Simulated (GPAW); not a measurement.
## Dielectric function and optical constants of AlP

Aim: the dielectric function of AlP, and the optical constants that follow from it. The cell comes from an older database entry, whose edges can differ from later determinations, mostly by under a per cent.

Program: GPAW 26.7.0. Level of theory: DFT, PBE, plane-wave PAW (GPAW data sets), scalar-relativistic, RPA, optical limit. Results are calculated unless marked as measured.

The database entry behind the starting cell differs from later determinations by our own check (0.1 to 0.3 % short, probably kX units), so it need not match the best structure at ambient conditions.

### 1. The starting structure

It takes space group F-43m (No. 216, cubic). Conventional cell: a = 5.451 Å, b = 5.451 Å, c = 5.451 Å, α = 90.00°, β = 90.00°, γ = 90.00°. Nearest to P lie 4 Al at 2.36 Å. Al has 4 P at 2.36 Å nearest. Farther neighbours are not listed.

As a file:

```xyz
2
Lattice="0.0000 2.7255 2.7255 2.7255 0.0000 2.7255 2.7255 2.7255 0.0000" Properties=species:S:1:pos:R:3 pbc="T T T"
P     4.0882    4.0882    4.0882
Al    0.0000    0.0000    0.0000
```

### 2. Dielectric function, RPA

Local fields let the induced charge screen the field inside the cell, which as a rule lowers ε, most along directions where the density is uneven.

The input, df.py:

```python
from gpaw.response.df import DielectricFunction

df = DielectricFunction('full.gpw', frequencies={'type': 'nonlinear', 'domega0': 0.03, 'omega2': 8},
                        ecut=50,
                        eta=0.15,
                        nbands=25,
                        txt='df.txt')
for direction in ['x']:
    df.get_dielectric_function(xc='RPA', direction=direction, filename=f'df_{direction}.csv')
```

Command:

```bash
> OMP_NUM_THREADS=1 python df.py
```

Numbers of over 12 decimals in the logs are rounded to 6 here.

Output:

```text
Using integrator: PointIntegrator
NonLinearFrequencyDescriptor(from 0.000 to 44.193 eV, 449 points)
Nonperiodic BCs:  [False False False]
Using integrator: PointIntegrator
NonLinearFrequencyDescriptor(from 0.000 to 44.193 eV, 449 points)
Nonperiodic BCs:  [False False False]

Calculating chi0 body with:
    Ground state adapter containing:
    Number of spins: 1
    Number of kpoints: 1331
    Number of irreducible kpoints: 56
    Number of completely occupied states: 4
    Number of partially occupied states: 4

    Linear response parametrization:
    q_c: [0.0, 0.0, 0.0]
    Number of frequency points: 449
    Planewave cutoff: 50.0
    Number of bands: 25
    Number of planewaves: 27
    Broadening (eta): 0.15

Integrating chi0 body.

Symmetries of q_c:
    Direct symmetries (Uq -> q): 24
    Indirect symmetries (TUq -> q): 24
In total 48 allowed symmetries.

56 groups of equivalent kpoints. 95.792637% reduction.

Integral kind: spectral function

Calculating chi0 optical extensions with:
    Ground state adapter containing:
    Number of spins: 1
    Number of kpoints: 1331
    Number of irreducible kpoints: 56
    Number of completely occupied states: 4
    Number of partially occupied states: 4

    Linear response parametrization:
    Number of frequency points: 449
    Planewave cutoff: 50.0
    Number of bands: 25
    Number of planewaves: 27
    Broadening (eta): 0.15
Integrating chi0 head and wings.

Symmetries of q_c:
    Direct symmetries (Uq -> q): 24
    Indirect symmetries (TUq -> q): 24
In total 48 allowed symmetries.

56 groups of equivalent kpoints. 95.792637% reduction.

Integral kind: spectral function wings
```

Elapsed: 4.3 s, on 1 thread of Intel Xeon Platinum 8375C at 2.90GHz (Ice Lake), shared host; peak memory 0.21 GiB.

This step gave:

```
electronic dielectric constant ε∞, mean over x, y and z (by symmetry where fewer were run) : 7.623
main peak of Im epsilon, first axis                                                        : 4.516 eV
```

Some rows of df_x.csv (energy; Re and Im without local fields; Re and Im with them):

```text
0.000000, 8.661274, -0.000000, 7.623517, -0.000000
0.429336, 8.721322, 0.042525, 7.673514, 0.035403
0.878195, 8.919896, 0.092229, 7.838793, 0.076742
1.347938, 9.304509, 0.158038, 8.158687, 0.131383
1.840057, 9.970915, 0.258702, 8.712386, 0.214834
2.356191, 11.132698, 0.444587, 9.676715, 0.368983
2.898142, 13.387972, 0.919366, 11.550119, 0.766485
3.467895, 18.874534, 3.874442, 16.055740, 3.308689
4.067647, 21.182940, 17.697169, 17.539562, 13.933624
4.699832, 1.744594, 20.809089, 2.313311, 17.333620
5.367152, -2.953526, 14.634498, -1.569886, 11.743466
6.072622, -6.059017, 7.987708, -4.755597, 7.222496
6.819608, -4.456360, 5.186987, -3.209460, 4.655512
7.611886, -3.949794, 4.379461, -2.697633, 4.150213
8.453705, -3.436339, 2.389053, -2.587717, 2.616854
9.349861, -2.789079, 1.959865, -1.904604, 2.477866
10.305790, -2.209710, 1.373453, -1.499198, 1.916754
11.327680, -1.443997, 0.755988, -1.227795, 1.063214
12.422601, -0.934983, 0.484143, -0.795773, 0.697012
13.598673, -0.499610, 0.317948, -0.417986, 0.417495
```

Values under the direct gap are tails of Lorentzian lines. Im ε, E ∥ x against photon energy; read off at these points:

photon energy (eV), Im ε, E ∥ x and a bar:
```
     0.00        0.0 
     0.50        0.0 
     1.00        0.1 
     1.50        0.2 
     2.00        0.3 
     2.50        0.4 #
     3.00        0.9 #
     3.50        3.8 #####
     4.00       11.8 #################
     4.50       20.8 ##############################
     5.00       15.8 #######################
     5.50       12.1 ##################
     5.66       14.1 ####################
     6.00        7.9 ###########
     6.50        6.8 ##########
     7.00        4.5 #######
     7.50        4.5 #######
     8.00        4.0 ######
     8.50        2.6 ####
     9.00        2.3 ###
     9.50        2.1 ###
    10.00        1.6 ##
    10.50        1.6 ##
    11.00        1.1 ##
    11.50        0.9 #
    12.00        0.9 #
    12.50        0.7 #
    13.00        0.5 #
    13.50        0.4 #
```

Re ε, E ∥ x against photon energy:

| photon energy (eV) | Re ε, E ∥ x |
| --- | --- |
| 0.0 | 7.62 |
| 0.5 | 7.69 |
| 1.0 | 7.91 |
| 1.5 | 8.30 |
| 2.0 | 8.96 |
| 2.5 | 10.1 |
| 3.0 | 12.1 |
| 3.5 | 16.4 |
| 4.0 | 17.6 |
| 4.5 | 7.34 |
| 5.0 | -0.637 |
| 5.5 | -0.428 |
| 6.0 | -5.31 |
| 6.5 | -4.05 |
| 7.0 | -2.75 |
| 7.5 | -2.76 |
| 8.0 | -3.06 |
| 8.5 | -2.55 |
| 9.0 | -1.74 |
| 9.5 | -2.27 |
| 10.0 | -1.28 |
| 10.5 | -1.71 |
| 11.0 | -1.28 |
| 11.5 | -1.15 |
| 12.0 | -0.949 |
| 12.5 | -0.766 |
| 13.0 | -0.635 |
| 13.5 | -0.465 |

Refractive index n and extinction k against photon energy:

| photon energy (eV) | n | k |
| --- | --- | --- |
| 0.0 | 2.76 | 0 |
| 0.5 | 2.77 | 0.00748 |
| 1.0 | 2.81 | 0.0159 |
| 1.5 | 2.88 | 0.0266 |
| 2.0 | 2.99 | 0.0421 |
| 2.5 | 3.17 | 0.0689 |
| 3.0 | 3.48 | 0.132 |
| 3.5 | 4.08 | 0.462 |
| 4.0 | 4.40 | 1.34 |
| 4.5 | 3.83 | 2.71 |
| 5.0 | 2.76 | 2.87 |
| 5.5 | 2.42 | 2.51 |
| 6.0 | 1.45 | 2.72 |
| 6.5 | 1.39 | 2.45 |
| 7.0 | 1.13 | 2.01 |
| 7.5 | 1.13 | 2.01 |
| 8.0 | 1.00 | 2.02 |
| 8.5 | 0.727 | 1.75 |
| 9.0 | 0.743 | 1.51 |
| 9.5 | 0.635 | 1.64 |
| 10.0 | 0.634 | 1.30 |
| 10.5 | 0.555 | 1.42 |
| 11.0 | 0.444 | 1.22 |
| 11.5 | 0.377 | 1.14 |
| 12.0 | 0.418 | 1.06 |
| 12.5 | 0.361 | 0.946 |
| 13.0 | 0.294 | 0.849 |
| 13.5 | 0.295 | 0.743 |

The reflectivity at normal incidence, E ∥ x has structure finer than the step of the table below, so its rows give means over 0.5 eV, whole bins alone (the curve runs from 0 to 14.0 eV). Peaks (eV: height): 5.87: 58.5, 6.66: 55.0, 8.15: 54.7, 9.62: 56.1, 10.74: 54.3, 11.48: 52.9, 12.92: 51.7.

Reflectivity at normal incidence, E ∥ x against photon energy; means over each step:

| photon energy (eV) | reflectivity at normal incidence, E ∥ x (%) |
| --- | --- |
| 0.5 | 22.1 |
| 1.0 | 22.6 |
| 1.5 | 23.5 |
| 2.0 | 25.0 |
| 2.5 | 27.2 |
| 3.0 | 30.8 |
| 3.5 | 37.1 |
| 4.0 | 43.4 |
| 4.5 | 49.1 |
| 5.0 | 49.7 |
| 5.5 | 49.2 |
| 6.0 | 55.6 |
| 6.5 | 52.1 |
| 7.0 | 47.7 |
| 7.5 | 46.0 |
| 8.0 | 50.3 |
| 8.5 | 52.4 |
| 9.0 | 45.2 |
| 9.5 | 50.6 |
| 10.0 | 43.2 |
| 10.5 | 49.2 |
| 11.0 | 50.2 |
| 11.5 | 50.3 |
| 12.0 | 47.5 |
| 12.5 | 48.0 |
| 13.0 | 50.1 |
| 13.5 | 46.1 |

Values under the direct gap are tails of Lorentzian lines. The loss function −Im 1/ε at q → 0, E ∥ x by energy loss; read off at these points:

| energy loss (eV) | loss function −Im 1/ε at q → 0, E ∥ x |
| --- | --- |
| 0.0 | 0 |
| 0.5 | 7.0e-4 |
| 1.0 | 0.00143 |
| 1.5 | 0.00222 |
| 2.0 | 0.00314 |
| 2.5 | 0.00431 |
| 3.0 | 0.00626 |
| 3.5 | 0.0133 |
| 4.0 | 0.0263 |
| 4.5 | 0.0428 |
| 5.0 | 0.0630 |
| 5.5 | 0.0824 |
| 6.0 | 0.0874 |
| 6.5 | 0.108 |
| 7.0 | 0.161 |
| 7.5 | 0.161 |
| 8.0 | 0.157 |
| 8.5 | 0.196 |
| 9.0 | 0.278 |
| 9.5 | 0.219 |
| 10.0 | 0.377 |
| 10.5 | 0.292 |
| 11.0 | 0.384 |
| 11.5 | 0.418 |
| 12.0 | 0.526 |
| 12.5 | 0.649 |
| 13.0 | 0.766 |
| 13.5 | 1.07 |

From ε follow the optical constants at some laser and lamp lines:

| wavelength (nm) | n | k | R (%) | 1/α |
| --- | --- | --- | --- | --- |
| 1550 | 2.79 | 0.012 | 22.3 | 10.0 µm |
| 800 | 2.89 | 0.028 | 23.6 | 2.3 µm |
| 633 | 2.98 | 0.041 | 24.8 | 1.2 µm |
| 450 | 3.31 | 0.093 | 28.7 | 386 nm |
| 365 | 3.92 | 0.332 | 35.5 | 87 nm |
| 248 | 2.76 | 2.872 | 50.7 | 6.9 nm |
| 193 | 1.47 | 2.388 | 50.2 | 6.4 nm |

Below the direct gap, k and the depth come from the tails of the Lorentzian lines, not from transitions.

Rows near the edge hang on the gap, which this functional as a rule makes too small, and phonon-assisted absorption is left out.

### 3. Summary of results

| Item | Value |
| --- | --- |
| electronic dielectric constant ε∞, mean over x, y and z (by symmetry where fewer were run) (RPA) | 7.62 |
| main peak of Im epsilon, first axis | 4.52 eV |

In words: At this level (PBE, RPA) AlP has ε∞ = 7.62 and n = 2.79 at 1550 nm, and Im ε peaks at 4.5 eV. Local fields change the static value along x from 8.66 to 7.62 (-12 %). Distinct maxima of Im ε, read by a parabola through the highest points, lie at 4.52 eV (21) and 5.66 eV (14). Excitons and phonon-assisted transitions are missing; PBE gaps are as a rule too small, which pulls the onset down and ε∞ up. The sum runs over mesh points, so small or evenly spaced maxima can still be ripples of the mesh.

[Machine, clock and banner lines and Python warnings are left out of the logs.]

[Logs are printed without paths, hosts, clocks, repeated set-up lines and the standing remarks that a program may print on its own settings, such as how far it seeks lower states.]

[Hosts, paths, dates, database ids (printed as entryN), source tags and the programs' standing remarks are cut or masked in the printed files.]
